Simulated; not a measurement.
# Charge state 0 of V_F (site 2) in YF3 (Pnma), part 2 of 2

Aim: the structure, spin and electronic states of V_F (site 2) in YF3 (Pnma) with charge 0. The model is a cell of 32 host atoms with 1 F taken out.

Plane-wave PAW DFT, PBEsol; relaxation and single points of a defect supercell.

So far: Set-up; Relaxing the atoms, PBEsol.

### Step 3. Levels and charges at this geometry

Level of this step: plane-wave PAW DFT, PBEsol; single point of a neutral defect supercell on the structure relaxed with PBEsol; PAW set soft_1.

The relaxed structure is kept and the sampling changed to a 2×2×2 shifted mesh. This run also reports how far each state near the gap is spread, and the spin density at the nuclei.

The sampling is now a 2×2×2 shifted mesh.

Contents of q0_M1.point/input.yaml:

```yaml
crystal:
  checkpoint: "../q0_M1.relax.run"
  host: checkpoint
basis:
  ecutwfc: 420
  xc_grid: 2
hamiltonian:
  xc: pbesol
  pseudopotentials: { kind: paw, paw: { folder: soft_1 }, xc_functional: pbe }
kpoints:
  mp_grid: { grid: [2, 2, 2], shift: [0.5, 0.5, 0.5] }
magnetization:
  spin_polarized: true
  initial_magnetization: 1
  spin_locking: { lock_magnetization: hard }
scf:
  occupations: { method: fermi_dirac, width: 0.01 }
  max_iter: 60
output:
  forces: true
  eigenvalues: true
  charged_corrections:
    epsilon: [2.82, 2.74, 2.68]
    static_epsilon: [10.04, 9.92, 15.72]
    defect_position: [0.361971, 0.260056, 0.574888]
  eigenstates: { localisation: true }
  populations: true
  efg: {}
checkpoint:
  read: "../q0_M1.relax.run"
  write: "../q0_M1.point.run"
  compress: false
  write_wavefunctions: false
  write_every: 100000
```

The run is started by

```console
> dft run input.yaml --threads 4 --pin off --max-ram 15073MiB --backend cpu --events-out ev --progress --plain --runs-dir out
```

Numbers of over 12 decimals in the logs are rounded to 6 here.

Output:

```text
[...]
crystal.checkpoint: the structure is that of <dir>, a `relax` run, at its step 5: its result, under pbesol at a charge of 0 e; 31 atoms read, 0 with a starting moment; crystal.structure_sha256 for this input is
Y: output.efg is read without spin–orbit coupling, which moves field gradients at and beside such atoms by some per cent and up to a factor of two; PAW files take it under magnetization.noncollinear and magnetization.spin_orbit
[...]
Crystal: 31 atoms, lattice volume = 378.365 Å³
Basis set: ecut = 420 eV, 7413 PW (Γ), exchange–correlation on 120×108×128 points (8 copies of the dense FFT grid, shifted against one another)
Bands: 156, of which v1, the nominal top of the filled ones, is band 125 counted from 1 (124 counted from 0)
Symmetry: 1 space group operations
[...]
k-points: 4 of 8 (time reversal used)
[...]
Stability of the state it starts from, as read at its close in the collinear treatment: not read negative (Ritz values of 1 − χ₀K, real part plus size of imaginary part, from 1.1 to 1.6, by its mixing steps under no symmetry); [...]
Starting moments: Σ|m| = 1 μB on 31 of 31 sites; this step starts from the density that it was given
[...]
iter 1 solved again at ethr=2.78e-7 eV; its pass at ethr=3.10e-3 eV (dr2=6.91e-4 eV) is discarded
[...]
SCF iter   7: F=-48833.285584 eV  HF=-48833.285584 eV  |F-HF|=1.79e-9  |Δ(HF+E_count)|=   3.86e-9  Δρ=5.92e-7 (↑5.92e-7 ↓5.72e-7)  dr2=4.34e-9  dr2_m=1.32e-10  M=1.000 μB ∫|m|=1.016 μB  ethr=2.58e-11  ⟨swp⟩=3.0  Hψ=2832  notcnv=0
SCF 1 converged in 7 iterations: F = -48833.285584 eV  dr2 = 4.34e-9
[...]
SCF converged after 7 iterations
[...]
Magnetization: 1.0000 μB (125.0000 up, 124.0000 down)
Absolute magnetization: 1.0168 μB (∫|ρ↑−ρ↓|, with the PAW one-centre terms)
[...]
Per-site moments (μB) at R_I (Å): [(0.00161592, 0.939951), (0.058141, 0.936134), (0.054433, 0.929158), [... 28 left out ...]
Free energy (F): -48833.285584 eV
[...]
Internal energy: -48833.285584 eV  (E = F + TS)
E sigma→0 (E₀):  -48833.285584 eV
Fermi energy:    11.513352 (↑ 12.057130, ↓ 8.730462) eV
[...]
--- Forces (eV/Å), atoms counted from 1 ---
  atom   1  Y     -0.00193319    -0.00135610     0.00540507
  atom   2  Y     -0.02893917    -0.03471822     0.00626991
  atom   3  Y      0.00047857    -0.00068435     0.00657089
  [... 1 atom left out ...]
  atom   5  Y      0.00466068    -0.03567480     0.00351104
  [... 7 atoms left out ...]
  atom  13  F     -0.01352232    -0.02102638    -0.01738411
  atom  14  F      0.01789788     0.04661214     0.00591943
  [... 3 atoms left out ...]
  atom  18  F      0.00792250     0.00294024     0.02225948
  [... 2 atoms left out ...]
  atom  21  F      0.01441617    -0.00877032     0.01560283
  atom  22  F      0.01835542     0.00402035    -0.00260142
  [... 1 atom left out ...]
  atom  24  F      0.00161294     0.02085281    -0.01856961
  [... 5 atoms left out ...]
  atom  30  F     -0.00729669    -0.00456222    -0.01732713
  [... 1 atom left out ...]
  max |Σ_I F_I| component: 7.97e-6 eV/Å
--- PAW observables at the nuclei: V_zz in 10²¹ V/m², potentials from the cell's mean, atoms counted from 1 ---
  [... 2 lines on atoms farther from the defect left out ...]
  atom   2  Y  V_zz =    +6.344164   η = 0.7039   by run symmetry: allowed
            electrostatic potential = -5714.385470 V   contact ρ = 458739.118315 e/Å³   contact ρ_s (e/Å³): all electrons +1.473984, valence +1.480914
  atom   3  Y  V_zz =    -7.771876   η = 0.8962   by run symmetry: allowed
[...]
atom   5  Y  V_zz =    +6.103926   η = 0.6244   by run symmetry: allowed
[...]
atom  13  F  V_zz =    -5.092645   η = 0.3796   by run symmetry: allowed
[...]
atom  14  F  V_zz =    -4.784080   η = 0.5865   by run symmetry: allowed
[...]
atom  18  F  V_zz =    -5.624985   η = 0.5569   by run symmetry: allowed
[...]
atom  21  F  V_zz =    -5.379182   η = 0.4422   by run symmetry: allowed
[...]
atom  22  F  V_zz =    -5.709528   η = 0.2895   by run symmetry: allowed
[...]
atom  24  F  V_zz =    -5.539492   η = 0.4291   by run symmetry: allowed
[...]
atom  30  F  V_zz =    -5.345911   η = 0.6123   by run symmetry: allowed
[...]
--- Band table (eV; the first three rows and the last of 8) ---
[...]
[... further k-points left out ...]
--- Löwdin populations: 31 sites ---
  site symbol       q [e]    m [muB]
     0      Y      9.6206     0.0185
     1      Y      9.7292     0.2677
     2      Y      9.7299     0.2640
  [... 1 atom left out ...]
     4      Y      9.7404     0.2845
  [... 7 atoms left out ...]
    12      F      7.4265     0.0055
    13      F      7.4287     0.0060
  [... 3 atoms left out ...]
    17      F      7.4485     0.0055
  [... 2 atoms left out ...]
    20      F      7.4496     0.0034
    21      F      7.4502     0.0032
  [... 1 atom left out ...]
    23      F      7.4203     0.0031
  [... 5 atoms left out ...]
    29      F      7.4227     0.0037
  [... 1 atom left out ...]
  spilling = 0.002969 (of n_electrons = 249.000000)
```

Elapsed: 29 s, on 4 threads of Arm Neoverse V1, shared host; peak memory 1.5 GiB; 1.9 min of CPU time.

Reading the cycles: dr2 is the Hartree energy of the density residual (eV), the measure of convergence; HF is the Harris–Foulkes estimate of the energy, which meets the free energy F at convergence.

Under PBEsol at a 2×2×2 shifted mesh the largest force component on this structure is 0.05 eV/Å.

States next to the filling edge at the first k-point, on the run's own zero (eigenstates.tsv). The participation number counts the atoms that a state is spread over, of 31; bands count from 0.

```csv
spin,band,energy (eV),occupation,participation,largest share on,share
down,118,5.096,1.00,18.2,F16,0.11
down,119,5.157,1.00,16.4,F25,0.12
down,120,5.194,1.00,15.2,F17,0.11
down,121,5.217,1.00,13.1,F20,0.19
down,122,5.224,1.00,17.1,F27,0.10
down,123,5.265,1.00,11.7,F23,0.20
down,124,12.120,0.00,9.1,Y5,0.18
down,125,13.414,0.00,16.0,Y6,0.16
down,126,13.437,0.00,14.7,Y3,0.15
down,127,13.531,0.00,14.3,Y8,0.17
down,128,13.592,0.00,14.1,Y6,0.15
up,119,5.151,1.00,16.3,F25,0.12
up,120,5.187,1.00,15.3,F17,0.11
up,121,5.210,1.00,13.0,F20,0.19
up,122,5.218,1.00,17.4,F31,0.11
up,123,5.259,1.00,12.1,F23,0.20
up,124,10.826,1.00,8.8,Y5,0.19
up,125,13.259,0.00,10.7,Y3,0.23
up,126,13.346,0.00,16.1,Y6,0.16
up,127,13.391,0.00,14.2,Y5,0.14
up,128,13.545,0.00,14.3,Y4,0.16
up,129,13.601,0.00,14.4,Y4,0.12
```

Under PBEsol at the first k-point of a 2×2×2 shifted mesh, the highest filled state is spin up, spread over 9 of 31 atoms, and the lowest empty one, 1.29 eV above it, is spin down, spread over 9 of 31 atoms.

Löwdin populations of the atoms near the centre, and their excess over far atoms of the same element, which can also hold differences between inequivalent host sites (the log counts sites from 0):

| atom | distance from the centre (Å) | electrons | excess |
| --- | --- | --- | --- |
| Y5 | 2.27 | 9.740 | 0.136 |
| Y2 | 2.29 | 9.729 | 0.125 |
| Y3 | 2.30 | 9.730 | 0.126 |
| F24 | 2.42 | 7.420 | -0.013 |
| F18 | 2.52 | 7.449 | 0.015 |
| F13 | 2.53 | 7.427 | -0.007 |
| F30 | 2.53 | 7.423 | -0.011 |
| F14 | 2.54 | 7.429 | -0.005 |

The largest moments in the atoms' spheres: Y5 0.06, Y2 0.06, Y3 0.05, F18 0.01, F14 0.01, F13 0.01 μB.

Contact couplings A = (2/3) μ0 ge μB gN μN ρs / (2S h), for each element's most abundant magnetic isotope:

| atom | isotope | distance from the centre (Å) | contact spin density (e/Å³) | A (MHz) |
| --- | --- | --- | --- | --- |
| F18 | 19F | 2.52 | 0.138 | 86.2 |
| F14 | 19F | 2.54 | 0.132 | 82.3 |
| F23 | 19F | 4.33 | 0.122 | 76.0 |
| F13 | 19F | 2.53 | 0.119 | 74.5 |
| F24 | 19F | 2.42 | 0.0978 | 61.0 |
| F22 | 19F | 2.75 | 0.0891 | 55.5 |
| F30 | 19F | 2.53 | 0.0800 | 49.9 |
| Y5 | 89Y | 2.27 | 1.50 | -48.8 |
| Y2 | 89Y | 2.29 | 1.47 | -48.0 |
| Y3 | 89Y | 2.30 | 1.44 | -46.9 |

### Step 4. Single point

The energy is taken again at a 2×2×2 shifted mesh, on the same structure.

q0_M1.s4/input.yaml, as its differences from q0_M1.point/input.yaml of step 3:

```diff
@@ -18,2 +18,3 @@
   max_iter: 60
+  eigensolver: { kind: davidson }
 output:
@@ -25,8 +26,4 @@
     defect_position: [0.361971, 0.260056, 0.574888]
-  eigenstates: { localisation: true }
-  populations: true
-  efg: {}
 checkpoint:
-  read: "../q0_M1.relax.run"
-  write: "../q0_M1.point.run"
+  write: "../q0_M1.s4.run"
   compress: false
```

Output:

```text
[...]
Crystal: 31 atoms, lattice volume = 378.365 Å³
Basis set: ecut = 420 eV, 7413 PW (Γ), exchange–correlation on 120×108×128 points (8 copies of the dense FFT grid, shifted against one another)
Bands: 156, of which v1, the nominal top of the filled ones, is band 125 counted from 1 (124 counted from 0)
Symmetry: 1 space group operations
[...]
k-points: 4 of 8 (time reversal used)
[...]
Starting moments: Σ|m| = 1 μB on 31 of 31 sites
[...]
SCF iter  12: F=-48833.285584 eV  HF=-48833.285584 eV  |F-HF|=5.09e-10  |Δ(HF+E_count)|=   1.53e-8  Δρ=3.46e-7 (↑3.46e-7 ↓3.44e-7)  dr2=1.76e-9  dr2_m=1.79e-12  M=1.000 μB ∫|m|=1.016 μB  ethr=6.59e-12  ⟨swp⟩=3.5  Hψ=2804  notcnv=0
SCF 1 converged in 12 iterations: F = -48833.285584 eV  dr2 = 1.76e-9
[...]
Fermi energy:    11.513344 (↑ 12.057127, ↓ 8.730459) eV
[...]
--- Forces (eV/Å), atoms counted from 1 ---
  atom   1  Y     -0.00192930    -0.00135477     0.00541825
  atom   2  Y     -0.02894211    -0.03470484     0.00627225
  atom   3  Y      0.00048085    -0.00067864     0.00657042
  [... 1 atom left out ...]
  atom   5  Y      0.00466136    -0.03566330     0.00350263
  [... 7 atoms left out ...]
  atom  13  F     -0.01352301    -0.02102550    -0.01738508
  atom  14  F      0.01789908     0.04661433     0.00591706
  [... 3 atoms left out ...]
  atom  18  F      0.00792243     0.00294256     0.02225804
  [... 2 atoms left out ...]
  atom  21  F      0.01441561    -0.00876907     0.01560165
  atom  22  F      0.01835182     0.00401796    -0.00260363
  [... 1 atom left out ...]
  atom  24  F      0.00161519     0.02085287    -0.01856948
  [... 5 atoms left out ...]
  atom  30  F     -0.00729584    -0.00456758    -0.01732786
  [... 1 atom left out ...]
  max |Σ_I F_I| component: 4.37e-6 eV/Å
--- Band table (eV; the first three rows and the last of 8) ---
[...]
[... further k-points left out ...]
[key lines of the parts left out:]
SCF converged after 12 iterations
Magnetization: 1.0000 μB (125.0000 up, 124.0000 down)
Free energy (F): -48833.285584 eV
```

Wall time 52 s (4 threads); peak memory 1.5 GiB.

Under PBEsol at a 2×2×2 shifted mesh the largest force component on this structure is 0.05 eV/Å. Filled and empty levels lie 1.21 eV apart.

The largest moments in the atoms' spheres: Y5 0.06, Y2 0.06, Y3 0.05, F18 0.01, F14 0.01, F13 0.01 μB.

### Step 5. Single point

The energy is taken again at a 2×2×2 shifted mesh, on the same structure.

q0_M1.s5/input.yaml, as its differences from q0_M1.s4/input.yaml of step 4:

```diff
@@ -18,3 +18,3 @@
   max_iter: 60
-  eigensolver: { kind: davidson }
+  mixing: { algorithm: broyden }
 output:
@@ -27,3 +27,3 @@
 checkpoint:
-  write: "../q0_M1.s4.run"
+  write: "../q0_M1.s5.run"
   compress: false
```

Output:

```text
[...]
Warning: This run holds its total moment fixed (magnetization.spin_locking.lock_magnetization: hard) and mixes its density by anderson or broyden (scf.mixing.algorithm, typed or taken by auto). [...]
[...]
Crystal: 31 atoms, lattice volume = 378.365 Å³
Basis set: ecut = 420 eV, 7413 PW (Γ), exchange–correlation on 120×108×128 points (8 copies of the dense FFT grid, shifted against one another)
Bands: 156, of which v1, the nominal top of the filled ones, is band 125 counted from 1 (124 counted from 0)
Symmetry: 1 space group operations
[...]
k-points: 4 of 8 (time reversal used)
[...]
Starting moments: Σ|m| = 1 μB on 31 of 31 sites
[...]
Fermi energy:    11.513335 (↑ 12.057120, ↓ 8.730449) eV
[...]
--- Forces (eV/Å), atoms counted from 1 ---
  atom   1  Y     -0.00193079    -0.00136007     0.00542106
  atom   2  Y     -0.02894907    -0.03471424     0.00629286
  atom   3  Y      0.00047852    -0.00065962     0.00657362
  [... 1 atom left out ...]
  atom   5  Y      0.00467534    -0.03567714     0.00349135
  [... 7 atoms left out ...]
  atom  13  F     -0.01352109    -0.02102443    -0.01738464
  atom  14  F      0.01789895     0.04661062     0.00591689
  [... 3 atoms left out ...]
  atom  18  F      0.00792282     0.00294216     0.02225542
  [... 2 atoms left out ...]
  atom  21  F      0.01441364    -0.00876779     0.01560000
  atom  22  F      0.01835308     0.00401761    -0.00260411
  [... 1 atom left out ...]
  atom  24  F      0.00161266     0.02085050    -0.01856618
  [... 5 atoms left out ...]
  atom  30  F     -0.00729565    -0.00456432    -0.01732669
  [... 1 atom left out ...]
  max |Σ_I F_I| component: 3.20e-6 eV/Å
--- Band table (eV; the first three rows and the last of 8) ---
[...]
[... further k-points left out ...]
[key lines of the parts left out:]
SCF converged after 15 iterations
Magnetization: 1.0000 μB (125.0000 up, 124.0000 down)
Free energy (F): -48833.285584 eV
```

Run time: 41 s. Hardware: 4 threads; peak memory 1.5 GiB; 2.7 min of CPU time.

Under PBEsol at a 2×2×2 shifted mesh the largest force component on this structure is 0.05 eV/Å. Filled and empty levels lie 1.21 eV apart.

The largest moments in the atoms' spheres: Y5 0.06, Y2 0.06, Y3 0.05, F18 0.01, F14 0.01, F13 0.01 μB.

### Step 6. A series in threads

q0_M1.s0/input.yaml, as its differences from q0_M1.s5/input.yaml of step 5:

```diff
@@ -18,3 +18,2 @@
   max_iter: 60
-  mixing: { algorithm: broyden }
 output:
@@ -27,3 +26,3 @@
 checkpoint:
-  write: "../q0_M1.s5.run"
+  write: "../q0_M1.s0.run"
   compress: false
```

Single points on the same structure, on Arm Neoverse V1, shared host:

| setting | threads | energy less the last (eV) | largest force (eV/Å) | SCF cycles | time | peak memory (GiB) |
| --- | --- | --- | --- | --- | --- | --- |
| 1 | 1 | 0.0000 | 0.047 | 11 | 2.1 min | 1.1 |
| 2 | 2 | 0.0000 | 0.047 | 11 | 64 s | 1.1 |
| 4 | 4 | 0.0000 | 0.047 | 11 | 34 s | 1.5 |
| 8 | 4 | 0.0000 | 0.047 | 11 | 33 s | 1.5 |

From the caveats of place-levels on the PBEsol run of this state at a 2×2×2 shifted mesh, each cut to its opening words:

- charge 0 (1 μB): its displacements don't fall off away from the defect: farther atoms stand 0.017 Å off the host's places

### Step 7. What came out

| Quantity | Value |
| --- | --- |
| charge | 0 |
| total moment | 1.00 μB, locked in the input |
| energy gained in the first finished relaxation of this state as set up | 0.60 eV, from the randomly displaced start |
| largest displacement from the ideal sites | 0.06 Å |
| atoms nearest to the centre | Y 2.27, Y 2.29, Y 2.30, F 2.42, F 2.52, F 2.53, F 2.53, F 2.54 Å |
| highest filled state at the first k-point | spin up, spread over 9 of 31 atoms |
| lowest empty state at the first k-point | 1.29 eV above it, spin down, spread over 9 of 31 atoms |
| largest contact hyperfine coupling | 86 MHz (19F, F18) |

At charge 0 the cell relaxes by 0.60 eV from its start (a figure that depends in part on that start) in its first finished relaxation; after the last one (PBEsol) atoms stand up to 0.06 Å from the ideal sites; at the first k-point the highest filled state is spread over 9 of 31 atoms and the lowest empty one lies 1.29 eV above it. place-levels (PBEsol) holds charge 0 at 1 μB, and puts (+1/0) at 5.78 eV and (0/−1) at 6.60 eV above the valence top, with a gap of 7.89 eV. The energy fell by 0.596 eV from the randomly displaced start; against the sites as typed, F24 ends farthest off, by 0.06 Å, once the mean shift is taken out. Keep in mind: the images are only 7.7 Å apart; PBEsol makes the gap too small and tends to spread out bound carriers.

[Logs are printed without paths, hosts, clocks, repeated set-up lines and the standing remarks that a program may print on its own settings, such as how far it seeks lower states.]

[Hosts, paths, dates, database ids (printed as entryN), source tags and the programs' standing remarks are cut or masked in the printed files.]

[A defect's name tells the site on which it was built; relaxed atoms can leave that site.]

[For some hosts the program warned that the k-mesh of the response run may be too coarse for force constants and the static dielectric constant; such warnings are not shown here.]
